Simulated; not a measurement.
## Bi_P in AgP2 (P2_1/c), charge +1

Aim: the structure, spin and electronic states of Bi_P in AgP2 (P2_1/c) with charge +1. The model is a cell of 48 host atoms with 1 P taken out and 1 Bi put in.

Calculated with an electronic-structure code; plane-wave PAW DFT, PBEsol; relaxation and single points of a defect supercell at fixed charge in a uniform background.

**1. Starting point**

The cell holds 48 atoms: 16 Ag, 31 P and 1 Bi. Its edges and angles: a = 12.702 Å, b = 9.214 Å, c = 12.702 Å, α = 114.0°, β = 133.4°, γ = 91.4°. It derives from AgP2 (space group P2_1/c). Nearest the centre at fractional (0.258, 0.505, 0.345): Bi30 at 0.00 Å, P37 at 2.20 Å, P34 at 2.21 Å, P21 at 2.23 Å, Ag16 at 2.46 Å, P46 at 3.31 Å, P25 at 3.47 Å, P27 at 3.47 Å. The cell carries charge +1.

The host's dielectric constants go in as inputs: principal values (14.66, 15.66, 16.75) for the electrons alone, (15.10, 17.79, 16.13) with the ions, computed on the host (DFPT, PBEsol).

The cell's shortest repeat is 9.2 Å.

Spin is on, and the cell's moment is fixed at 3 μB.

**2. Relaxation, PBEsol**

Each atom starts 0.05 Å or so off its site in a random direction. Forces are taken at the zone centre alone. The cell holds 1 electron fewer than the neutral one, with a uniform background that keeps it neutral on the whole. The moment is locked at 3 μB to get this spin state; other moments, where tried, are runs of their own.

The input, qp1_M3.relax/input.yaml:

```yaml
crystal:
  lattice:
    - [-9.24036559, 5.0204456, 7.12328091]
    - [3.04532869, -5.0204456, 7.10123043]
    - [9.24036559, 5.0204456, -7.12328091]
  atoms:
    - { symbol: Ag, position: [0.07277896, 0.47943383, 0.45230513] }
    - { symbol: Ag, position: [0.07277896, 0.97943383, 0.95230513] }
    - { symbol: Ag, position: [0.57277896, 0.47943383, 0.95230513] }
    - { symbol: Ag, position: [0.57277896, 0.97943383, 0.45230513] }
    - { symbol: Ag, position: [0.4728713, 0.27056617, 0.34334513] }
    - { symbol: Ag, position: [0.4728713, 0.77056617, 0.84334513] }
    - { symbol: Ag, position: [0.9728713, 0.27056617, 0.84334513] }
    - { symbol: Ag, position: [0.9728713, 0.77056617, 0.34334513] }
    - { symbol: Ag, position: [0.42722104, 0.02056617, 0.54769487] }
    - { symbol: Ag, position: [0.42722104, 0.52056617, 0.04769487] }
    - { symbol: Ag, position: [0.92722104, 0.02056617, 0.04769487] }
    - { symbol: Ag, position: [0.92722104, 0.52056617, 0.54769487] }
    - { symbol: Ag, position: [0.0271287, 0.22943383, 0.65665487] }
    - { symbol: Ag, position: [0.0271287, 0.72943383, 0.15665487] }
    - { symbol: Ag, position: [0.5271287, 0.22943383, 0.15665487] }
    - { symbol: Ag, position: [0.5271287, 0.72943383, 0.65665487] }
    - { symbol: P, position: [0.16018858, 0.25489508, 0.49687792] }
    - { symbol: P, position: [0.16018858, 0.75489508, 0.99687792] }
    - { symbol: P, position: [0.66018858, 0.25489508, 0.99687792] }
    - { symbol: P, position: [0.66018858, 0.75489508, 0.49687792] }
    - { symbol: P, position: [0.24198285, 0.49510492, 0.15529351] }
    - { symbol: P, position: [0.24198285, 0.99510492, 0.65529351] }
    - { symbol: P, position: [0.74198285, 0.49510492, 0.65529351] }
    - { symbol: P, position: [0.74198285, 0.99510492, 0.15529351] }
    - { symbol: P, position: [0.33981142, 0.24510492, 0.50312208] }
    - { symbol: P, position: [0.33981142, 0.74510492, 0.00312208] }
    - { symbol: P, position: [0.83981142, 0.24510492, 0.00312208] }
    - { symbol: P, position: [0.83981142, 0.74510492, 0.50312208] }
    - { symbol: P, position: [0.25801715, 0.00489508, 0.84470649] }
    - { symbol: P, position: [0.25801715, 0.50489508, 0.34470649] }
    - { symbol: P, position: [0.75801715, 0.00489508, 0.34470649] }
    - { symbol: P, position: [0.75801715, 0.50489508, 0.84470649] }
    - { symbol: P, position: [0.03504972, 0.01549928, 0.74790175] }
    - { symbol: P, position: [0.03504972, 0.51549928, 0.24790175] }
    - { symbol: P, position: [0.53504972, 0.01549928, 0.24790175] }
    - { symbol: P, position: [0.53504972, 0.51549928, 0.74790175] }
    - { symbol: P, position: [0.23240247, 0.23450072, 0.26955044] }
    - { symbol: P, position: [0.23240247, 0.73450072, 0.76955044] }
    - { symbol: P, position: [0.73240247, 0.23450072, 0.76955044] }
    - { symbol: P, position: [0.73240247, 0.73450072, 0.26955044] }
    - { symbol: P, position: [0.46495028, 0.48450072, 0.25209825] }
    - { symbol: P, position: [0.46495028, 0.98450072, 0.75209825] }
    - { symbol: P, position: [0.96495028, 0.48450072, 0.75209825] }
    - { symbol: P, position: [0.96495028, 0.98450072, 0.25209825] }
    - { symbol: P, position: [0.26759753, 0.26549928, 0.73044956] }
    - { symbol: P, position: [0.26759753, 0.76549928, 0.23044956] }
    - { symbol: P, position: [0.76759753, 0.26549928, 0.23044956] }
    - { symbol: P, position: [0.76759753, 0.76549928, 0.73044956] }
  supercell: [1, 1, 1]
  defects: [{ substitution: { at: 29, symbol: Bi } }]
total_charge: 1
basis:
  ecutwfc: 420
  xc_grid: 2
hamiltonian:
  xc: pbesol
kpoints:
  mp_grid: { grid: [1, 1, 1] }
magnetization:
  spin_polarized: true
  initial_magnetization: 3
  spin_locking: { lock_magnetization: hard }
scf:
  occupations: { method: fixed }
  max_iter: 100
output:
  forces: true
  charged_corrections:
    epsilon: [[14.66, 0.0, -0.04], [0.0, 16.75, 0.0], [-0.04, 0.0, 15.66]]
    static_epsilon: [15.1, 17.79, 16.13]
relax:
  f_tol: 0.02
  max_steps: 80
  random_displacement: { amplitude: 0.05, seed: 2221 }
checkpoint:
  write: "../qp1_M3.relax.run"
  compress: false
  write_wavefunctions: true
  write_every: 100000
```

Run with:

```console
dft run input.yaml --threads 4 --pin off --max-ram 6594MiB --backend cpu --events-out ev --progress --plain --runs-dir out
```

Numbers of over 12 decimals in the logs are rounded to 6 here.

Output:

```text
[... repeated set-up lines and file paths are left out, and long positions are rounded to six places ...]
Engine: dft, x86_64-unknown-linux-gnu
Pseudopotentials: kind: paw
Pseudopotential: Ag, paw, valence charge 19, recommended cutoff 420 eV (normal), Ag.paw
Pseudopotential: P, paw, valence charge 5, recommended cutoff 420 eV (normal), P.paw
Pseudopotential: Bi, paw, valence charge 15, recommended cutoff 420 eV (normal), Bi.paw
Functional definition: PBEsol
  exchange = pbesol_x
  correlation = pbesol_c
Crystal: 48 atoms, lattice volume = 876.677 Å³
Basis set: ecut = 420 eV, 17181 PW (Γ), exchange–correlation on 180×128×180 points (8 copies of the dense FFT grid, shifted against one another)
Bands: 286, of which v1, the nominal top of the filled ones, is band 237 counted from 1 (236 counted from 0)
Symmetry: 1 space group operations
k-points: 1
Non-local potential: Ag, projectors of the file, l = 0: 3, l = 1: 2, l = 2: 2, l = 3: 1
Non-local potential: P, projectors of the file, l = 0: 2, l = 1: 2, l = 2: 2
Non-local potential: Bi, projectors of the file, l = 0: 2, l = 1: 2, l = 2: 2, l = 3: 2
PAW form: soft (Blöchl's): semilocal exchange-correlation on the pseudo side does not see the compensation charge
PAW frozen core: Ag, regenerated for the run's functional, and the local potential with it (the file was generated under x = pbe(κ = 0.804, μ = 0.219515), c = pbe(β = 0.066725))
PAW frozen core: P, regenerated for the run's functional, and the local potential with it (the file was generated under x = pbe(κ = 0.804, μ = 0.219515), c = pbe(β = 0.066725))
PAW frozen core: Bi, regenerated for the run's functional, and the local potential with it (the file was generated under x = pbe(κ = 0.804, μ = 0.219515), c = pbe(β = 0.066725))
PAW one-centre angular grid: Ag, 590 points (default); XC on 64 Gauss nodes
PAW one-centre angular grid: P, 110 points (default); XC on 64 Gauss nodes
PAW one-centre angular grid: Bi, 590 points (default); XC on 64 Gauss nodes
Initial density: superposition of atomic densities (chi_scale 0.1, normalization cell)
Starting moments: Σ|m| = 3 μB on 48 of 48 sites
Initial wavefunctions: pseudopotential atomic-orbital guess
Functional: x = pbesol(κ = 0.804, μ = 0.123457), c = pbesol(β = 0.046)
SCF iter   1: F=—  HF=-155554.456594 eV  |F-HF|=—  |Δ(HF+E_count)|=         —  Δρ=2.96e-2 (↑2.96e-2 ↓2.88e-2)  dr2=3.66e1  dr2_m=2.41e-2  M=3.000 μB ∫|m|=3.002 μB  β_m=0.30  ethr=3.10e-3  ⟨swp⟩=6.0  Hψ=2000  notcnv=0  defer=86
preconditioner: auto → Resta (q_TF=auto, 2.462 Å⁻¹)  ε∞=9.2  [insulator: Δε(μ)=0.030 eV  Ē_g=8.040 eV  n_scr=214 (ndim 8)  ℏωp=23.0 eV  f_vac=0.000  ε∞_Penn≈9.2]
spin=Collinear: Resta preconditioning applied to the charge; magnetization (m = ρ↑ − ρ↓) channel mixes plain (no charge-response kernel on spin).
SCF iter   2: F=—  HF=-155548.517042 eV  |F-HF|=—  |Δ(HF+E_count)|=    5.94e0  Δρ=1.66e-2 (↑1.66e-2 ↓1.57e-2)  dr2=9.32e0  dr2_m=1.62e-2  M=3.000 μB ∫|m|=3.002 μB  β_m=0.43  ethr=3.10e-3  ⟨swp⟩=2.0  Hψ=845  notcnv=0  defer=89
SCF iter   3: F=—  HF=-155546.489068 eV  |F-HF|=—  |Δ(HF+E_count)|=    2.03e0  Δρ=7.04e-3 (↑7.03e-3 ↓7.04e-3)  dr2=1.17e0  dr2_m=4.11e-3  M=3.000 μB ∫|m|=3.015 μB  β_m=0.66  ethr=1.97e-3  ⟨swp⟩=2.0  Hψ=747  notcnv=0  defer=92
SCF iter   4: F=—  HF=-155546.178863 eV  |F-HF|=—  |Δ(HF+E_count)|=   3.10e-1  Δρ=9.78e-4 (↑9.78e-4 ↓9.63e-4)  dr2=3.65e-2  dr2_m=1.61e-4  M=3.000 μB ∫|m|=3.038 μB  β_m=0.73  ethr=2.46e-4  ⟨swp⟩=3.5  Hψ=1040  notcnv=0  defer=95
SCF iter   5: F=—  HF=-155546.175804 eV  |F-HF|=—  |Δ(HF+E_count)|=   3.06e-3  Δρ=5.43e-4 (↑5.04e-4 ↓5.43e-4)  dr2=1.42e-2  dr2_m=3.12e-5  M=3.000 μB ∫|m|=3.040 μB  β_m=0.76  ethr=7.72e-6  ⟨swp⟩=2.5  Hψ=1079  notcnv=0  defer=95
SCF iter   6: F=—  HF=-155546.175098 eV  |F-HF|=—  |Δ(HF+E_count)|=   7.06e-4  Δρ=2.28e-4 (↑2.28e-4 ↓2.20e-4)  dr2=2.28e-3  dr2_m=6.46e-6  M=3.000 μB ∫|m|=3.041 μB  β_m=0.75  ethr=3.00e-6  ⟨swp⟩=2.5  Hψ=971  notcnv=0  defer=94
SCF iter   7: F=—  HF=-155546.175356 eV  |F-HF|=—  |Δ(HF+E_count)|=   2.58e-4  Δρ=8.80e-5 (↑8.44e-5 ↓8.80e-5)  dr2=2.63e-4  dr2_m=6.25e-7  M=3.000 μB ∫|m|=3.041 μB  β_m=0.87  ethr=4.82e-7  ⟨swp⟩=2.5  Hψ=1014  notcnv=0  defer=93
SCF iter   8: F=—  HF=-155546.175423 eV  |F-HF|=—  |Δ(HF+E_count)|=   6.68e-5  Δρ=4.07e-5 (↑3.58e-5 ↓4.07e-5)  dr2=5.99e-5  dr2_m=2.91e-7  M=3.000 μB ∫|m|=3.041 μB  β_m=0.76  ethr=5.57e-8  ⟨swp⟩=2.0  Hψ=942  notcnv=0  defer=93
SCF iter   9: F=-155546.175416 eV  HF=-155546.175417 eV  |F-HF|=1.07e-6  |Δ(HF+E_count)|=   5.72e-6  Δρ=1.05e-5 (↑9.84e-6 ↓1.05e-5)  dr2=4.54e-6  dr2_m=3.63e-8  M=3.000 μB ∫|m|=3.041 μB  ethr=2.11e-9  ⟨swp⟩=3.0  Hψ=2252  notcnv=0
SCF 1 converged in 9 iterations: F = -155546.175416 eV  dr2 = 4.54e-6
  greatest PAW one-centre occupation: 1.001 electrons in one spin orbital (limit 2), on the Ag atom at site 12 (counted from 0), in its partial waves of l = 0
relax step   1: F+E_penalty+E_count = -155546.17541615 eV  Δ(F+E_penalty+E_count) = +0.000e0 eV  max|allowed force component| = 5.823e0 eV/Å  Δτ_max = 0.0000 Å  (9 SCF iters, dr2 threshold 1.00e-5 eV, accepted)
[... the SCF cycles and remarks between the steps are left out from here to the last step ...]
relax step   2: F+E_penalty+E_count = -155549.10740481 eV  Δ(F+E_penalty+E_count) = -2.932e0 eV  max|allowed force component| = 1.398e0 eV/Å  Δτ_max = 0.1949 Å  (6 SCF iters, dr2 threshold 1.00e-4 eV, accepted)
relax step   3: F+E_penalty+E_count = -155549.80694030 eV  Δ(F+E_penalty+E_count) = -6.995e-1 eV  max|allowed force component| = 5.235e-1 eV/Å  Δτ_max = 0.1949 Å  (5 SCF iters, dr2 threshold 1.00e-4 eV, accepted)
relax step   4: F+E_penalty+E_count = -155549.97709315 eV  Δ(F+E_penalty+E_count) = -1.702e-1 eV  max|allowed force component| = 5.239e-1 eV/Å  Δτ_max = 0.2000 Å  (6 SCF iters, dr2 threshold 1.71e-5 eV, accepted)
relax step   5: F+E_penalty+E_count = -155550.06779077 eV  Δ(F+E_penalty+E_count) = -9.070e-2 eV  max|allowed force component| = 8.713e-2 eV/Å  Δτ_max = 0.1250 Å  (5 SCF iters, dr2 threshold 3.85e-5 eV, accepted)
relax step   6: F+E_penalty+E_count = -155550.01298367 eV  Δ(F+E_penalty+E_count) = +5.481e-2 eV  max|allowed force component| = 1.989e-1 eV/Å  Δτ_max = 0.2000 Å  (9 SCF iters, dr2 threshold 4.75e-7 eV, rejected (line search))
relax step   7: F+E_penalty+E_count = -155550.07320703 eV  Δ(F+E_penalty+E_count) = -5.416e-3 eV  max|allowed force component| = 3.521e-1 eV/Å  Δτ_max = 0.1000 Å  (9 SCF iters, accepted)
relax step   8: F+E_penalty+E_count = -155550.07708791 eV  Δ(F+E_penalty+E_count) = -3.881e-3 eV  max|allowed force component| = 1.124e-1 eV/Å  Δτ_max = 0.0858 Å  (6 SCF iters, dr2 threshold 7.75e-6 eV, accepted)
relax step   9: F+E_penalty+E_count = -155550.07375458 eV  Δ(F+E_penalty+E_count) = +3.333e-3 eV  max|allowed force component| = 1.914e-1 eV/Å  Δτ_max = 0.0746 Å  (7 SCF iters, dr2 threshold 1.29e-6 eV, rejected (line search))
relax step  10: F+E_penalty+E_count = -155550.08909661 eV  Δ(F+E_penalty+E_count) = -1.201e-2 eV  max|allowed force component| = 2.132e-2 eV/Å  Δτ_max = 0.0370 Å  (8 SCF iters, accepted)
SCF iter   1: F=—  HF=-155550.090162 eV  |F-HF|=—  |Δ(HF+E_count)|=         —  Δρ=2.32e-4 (↑2.32e-4 ↓2.20e-4)  dr2=1.19e-3  dr2_m=1.12e-5  M=3.000 μB ∫|m|=3.039 μB  β_m=0.30  ethr=2.63e-6  ⟨swp⟩=6.0  Hψ=1397  notcnv=0  defer=95
SCF iter   2: F=—  HF=-155550.090010 eV  |F-HF|=—  |Δ(HF+E_count)|=   1.52e-4  Δρ=1.69e-4 (↑1.69e-4 ↓1.61e-4)  dr2=6.07e-4  dr2_m=6.14e-6  M=3.000 μB ∫|m|=3.039 μB  β_m=0.65  ethr=2.51e-7  ⟨swp⟩=2.0  Hψ=710  notcnv=0  defer=95
SCF iter   3: F=—  HF=-155550.089918 eV  |F-HF|=—  |Δ(HF+E_count)|=   9.14e-5  Δρ=2.90e-5 (↑2.86e-5 ↓2.90e-5)  dr2=2.56e-5  dr2_m=2.26e-7  M=3.000 μB ∫|m|=3.039 μB  β_m=0.65  ethr=1.28e-7  ⟨swp⟩=2.0  Hψ=903  notcnv=0  defer=95
SCF iter   4: F=—  HF=-155550.090153 eV  |F-HF|=—  |Δ(HF+E_count)|=   2.34e-4  Δρ=1.03e-5 (↑1.03e-5 ↓9.58e-6)  dr2=3.89e-6  dr2_m=4.39e-8  M=3.000 μB ∫|m|=3.039 μB  β_m=0.72  ethr=5.42e-9  ⟨swp⟩=2.0  Hψ=934  notcnv=0  defer=95
SCF iter   5: F=—  HF=-155550.090152 eV  |F-HF|=—  |Δ(HF+E_count)|=   2.46e-7  Δρ=2.94e-6 (↑2.94e-6 ↓2.90e-6)  dr2=4.37e-7  dr2_m=2.97e-9  M=3.000 μB ∫|m|=3.039 μB  β_m=0.85  ethr=8.22e-10  ⟨swp⟩=2.0  Hψ=742  notcnv=0  defer=95
SCF iter   6: F=-155550.090152 eV  HF=-155550.090152 eV  |F-HF|=4.89e-8  |Δ(HF+E_count)|=   1.83e-8  Δρ=1.34e-6 (↑1.26e-6 ↓1.34e-6)  dr2=9.26e-8  dr2_m=1.88e-10  M=3.000 μB ∫|m|=3.039 μB  ethr=2.11e-11  ⟨swp⟩=4.5  Hψ=1829  notcnv=0
SCF 11 converged in 6 iterations: F = -155550.090152 eV  dr2 = 9.26e-8
relax step  11: F+E_penalty+E_count = -155550.09015244 eV  Δ(F+E_penalty+E_count) = -1.056e-3 eV  max|allowed force component| = 1.918e-2 eV/Å  Δτ_max = 0.0179 Å  (6 SCF iters, accepted)
NSCF: frozen V_eff on 1 k-points
the band table was solved once a step of the walk had ended and its energy, with any forces and stress, was formed, with the checks that follow a solve (2333 applications of the Hamiltonian). They found nothing against the state; [...]
SCF converged after 6 iterations
Stability checked in part: among states of this total moment the steps that led to this state did not find it unstable. No probe was made; neither looks for a lower state of another moment (fixed_total_moment; see scf.lower_state_search)
Magnetization: 3.0000 μB (238.0000 up, 235.0000 down)
Absolute magnetization: 3.0420 μB (∫|ρ↑−ρ↓|, with the PAW one-centre terms)
Spin contamination: 0.0017 ħ² per cell (⟨S²⟩ above its minimum at these occupations)
Per-site moments (μB) at R_I (Å): [(0.033093, 1.016226), (0.032495, 1.009286), (0.023323, 1.005710), [... 45 left out ...]
Free energy (F): -155550.090152 eV
Harris-Foulkes:  -155550.090152 eV  (|F-HF|=4.89e-8)
Internal energy: -155550.090152 eV  (E = F + TS)
E sigma→0 (E₀):  -155550.090152 eV
Fermi energy:    11.088939 (↑ 11.596515, ↓ 10.360427) eV
--- Per-component energies (eV) ---
  E_band       = -5275.424128
  E_kinetic    = 10917.681002
  E_local      = -57426.338336  (includes V_loc(G=0)·N_el)
  E_nonlocal   = 2921.229047
  E_hartree    = 25587.731546
  E_xc         = -4980.439184
  E_vxc        = -5776.613645  (∫ρ·V_xc dr)
  E_paw        = -89030.279396  (= ΣΔE_a)
  E_vpaw       = -7086.855075  (= ΣTr[D̂ρ^β])
  E_aug_tail   = 0.004313  (compensation charges beyond the density's cutoff)
  E_ewald      = -43546.361700
  E_core_change = 6.682555  (= ΣΔE_core)
  E_smearing   = -0.000000  (= −TS)
  E_closure    = -0.000000  (closes the sum)
  E_deformation_potential = 16.212025  (in the stress; not in F)
  Σ components = -155550.090152   (vs F -155550.090152, Δ=0.00e0)
--- Forces (eV/Å), atoms counted from 1 ---
  atom   1  Ag     0.00044927     0.00006373     0.00010040
  atom   2  Ag     0.00310078    -0.00180648     0.00180444
  [... 2 atoms left out ...]
  atom   5  Ag    -0.00009369     0.00246630     0.00167214
  [... 10 atoms left out ...]
  atom  16  Ag     0.00488319    -0.00079983     0.00261309
  [... 4 atoms left out ...]
  atom  21  P      0.01917692     0.00985008    -0.01139974
  [... 3 atoms left out ...]
  atom  25  P     -0.00759537    -0.00190174     0.00154341
  [... 1 atom left out ...]
  atom  27  P     -0.00171269    -0.00474584    -0.00276815
  [... 2 atoms left out ...]
  atom  30  Bi    -0.01433525    -0.00389376     0.01265228
  [... 3 atoms left out ...]
  atom  34  P      0.01285712    -0.00103727     0.00451428
  [... 2 atoms left out ...]
  atom  37  P      0.00861110     0.00200687    -0.00131733
  [... 8 atoms left out ...]
  atom  46  P      0.00009361    -0.00536023     0.00149320
  [... 2 atoms left out ...]
  max |Σ_I F_I| component: 2.29e-5 eV/Å
--- Charged-cell corrections in eV (Makov–Payne, q = +1.000 e, ε = [15.100, 17.790, 16.130]) ---
  F (periodic)     = -155550.090152  (uncorrected; the corrections below are reported, never added to it)
  E_corr1          = +0.127896  (monopole, q²α_M/2ε̄L, of the cell on which ε is isotropic)
  F Makov-Payne    = -155549.962256  (F + E_corr1; no measured alignment; for a localised charge, not one spread in a band: unchecked)
  no potential alignment in this run, which stands beside a crystal: run the host's input off dft write-host-input, and read the two finished runs by dft place-levels (neither reads a slab, a wire or a sheet, whose cell leaves a vacuum)
--- Band table (eV) ---
  k-point 0 ↑: bands = ["-81.4783", "-81.4519", "-81.3947", "-81.3544", [... 278 left out ...] "15.4639", "15.5290", "15.5535", "15.6147"]
  k-point 0 ↓: bands = ["-81.4422", "-81.4262", "-81.3742", "-81.3273", [... 278 left out ...] "15.5339", "15.5840", "15.6160", "15.6725"]
--- Relaxed structure (11 steps of the walk, 9 accepted, 0 SCFs on fresh bases) ---
  F+E_penalty+E_count = -155550.09015244 eV   max|allowed force component| = 1.918e-2 eV/Å
  atoms:
    - { symbol: Ag, position: [0.079459, 0.486847, 0.460215] }
    - { symbol: Ag, position: [0.087646, 0.996330, 0.963930] }
    [... 2 atoms left out ...]
    - { symbol: Ag, position: [0.468447, 0.257585, 0.334476] }
    [... 10 atoms left out ...]
    - { symbol: Ag, position: [0.610318, 0.782156, 0.761079] }
    [... 4 atoms left out ...]
    - { symbol: P, position: [0.237340, 0.494187, 0.136008] }
    [... 3 atoms left out ...]
    - { symbol: P, position: [0.345659, 0.233767, 0.511429] }
    [... 1 atom left out ...]
    - { symbol: P, position: [0.837568, 0.244154, 0.005654] }
    [... 2 atoms left out ...]
    - { symbol: Bi, position: [0.290209, 0.554068, 0.392917] }
    [... 3 atoms left out ...]
    - { symbol: P, position: [0.005388, 0.522465, 0.238069] }
    [... 2 atoms left out ...]
    - { symbol: P, position: [0.241373, 0.220101, 0.280755] }
    [... 8 atoms left out ...]
    - { symbol: P, position: [0.264130, 0.767131, 0.216580] }
    [... 2 atoms left out ...]
```

Wall time 51 s (4 threads of AMD EPYC 9R45, shared host); peak memory 2 GiB.

Relaxation path:

| step | energy less that of the first step (eV) | largest force component (eV/Å) |
| --- | --- | --- |
| 1 | 0.0000 | 5.8231 |
| 2 | -2.9320 | 1.3984 |
| 3 | -3.6315 | 0.5235 |
| 4 | -3.8017 | 0.5239 |
| 5 | -3.8924 | 0.0871 |
| 6 | -3.8376 | 0.1989 |
| 7 | -3.8978 | 0.3521 |
| 8 | -3.9017 | 0.1124 |
| 9 | -3.8983 | 0.1914 |
| 10 | -3.9137 | 0.0213 |
| 11 | -3.9147 | 0.0192 |

Relaxation steps 6, 9 were tried and not accepted.

The atoms that moved most (Å, from the sites as typed, ahead of the random displacement, the mean shift of all atoms taken out):

| atom | dx | dy | dz | length |
| --- | --- | --- | --- | --- |
| Ag16 | 0.360 | 0.672 | 0.230 | 0.796 |
| Bi30 | 0.301 | 0.152 | 0.242 | 0.414 |
| P34 | 0.207 | -0.238 | -0.085 | 0.327 |
| Ag6 | -0.040 | 0.026 | -0.204 | 0.209 |
| P21 | -0.135 | -0.121 | 0.104 | 0.209 |
| Ag8 | 0.009 | -0.207 | 0.017 | 0.208 |
| P37 | -0.020 | 0.169 | -0.112 | 0.203 |
| Ag9 | -0.073 | 0.007 | -0.171 | 0.186 |

The largest force component ends at 0.0192 eV/Å, within the tolerance of 0.02 eV/Å. The energy fell by 3.91 eV, counted from the randomly displaced start.

Neighbours of Bi30 at the end:

| atom | distance (Å) |
| --- | --- |
| P34 | 2.596 |
| P21 | 2.628 |
| P37 | 2.648 |
| Ag16 | 2.875 |
| P46 | 3.402 |
| P42 | 3.416 |
| Ag1 | 3.432 |
| Ag9 | 3.475 |

(Part 1 of 2 ends here.)

[Logs are printed without paths, hosts, clocks, repeated set-up lines and the standing remarks that a program may print on its own settings, such as how far it seeks lower states.]

[Hosts, paths, dates, database ids (printed as entryN), source tags and the programs' standing remarks are cut or masked in the printed files.]

[A defect's name tells the site on which it was built; relaxed atoms can leave that site.]

[For some hosts the program warned that the k-mesh of the response run may be too coarse for force constants and the static dielectric constant; such warnings are not shown here.]
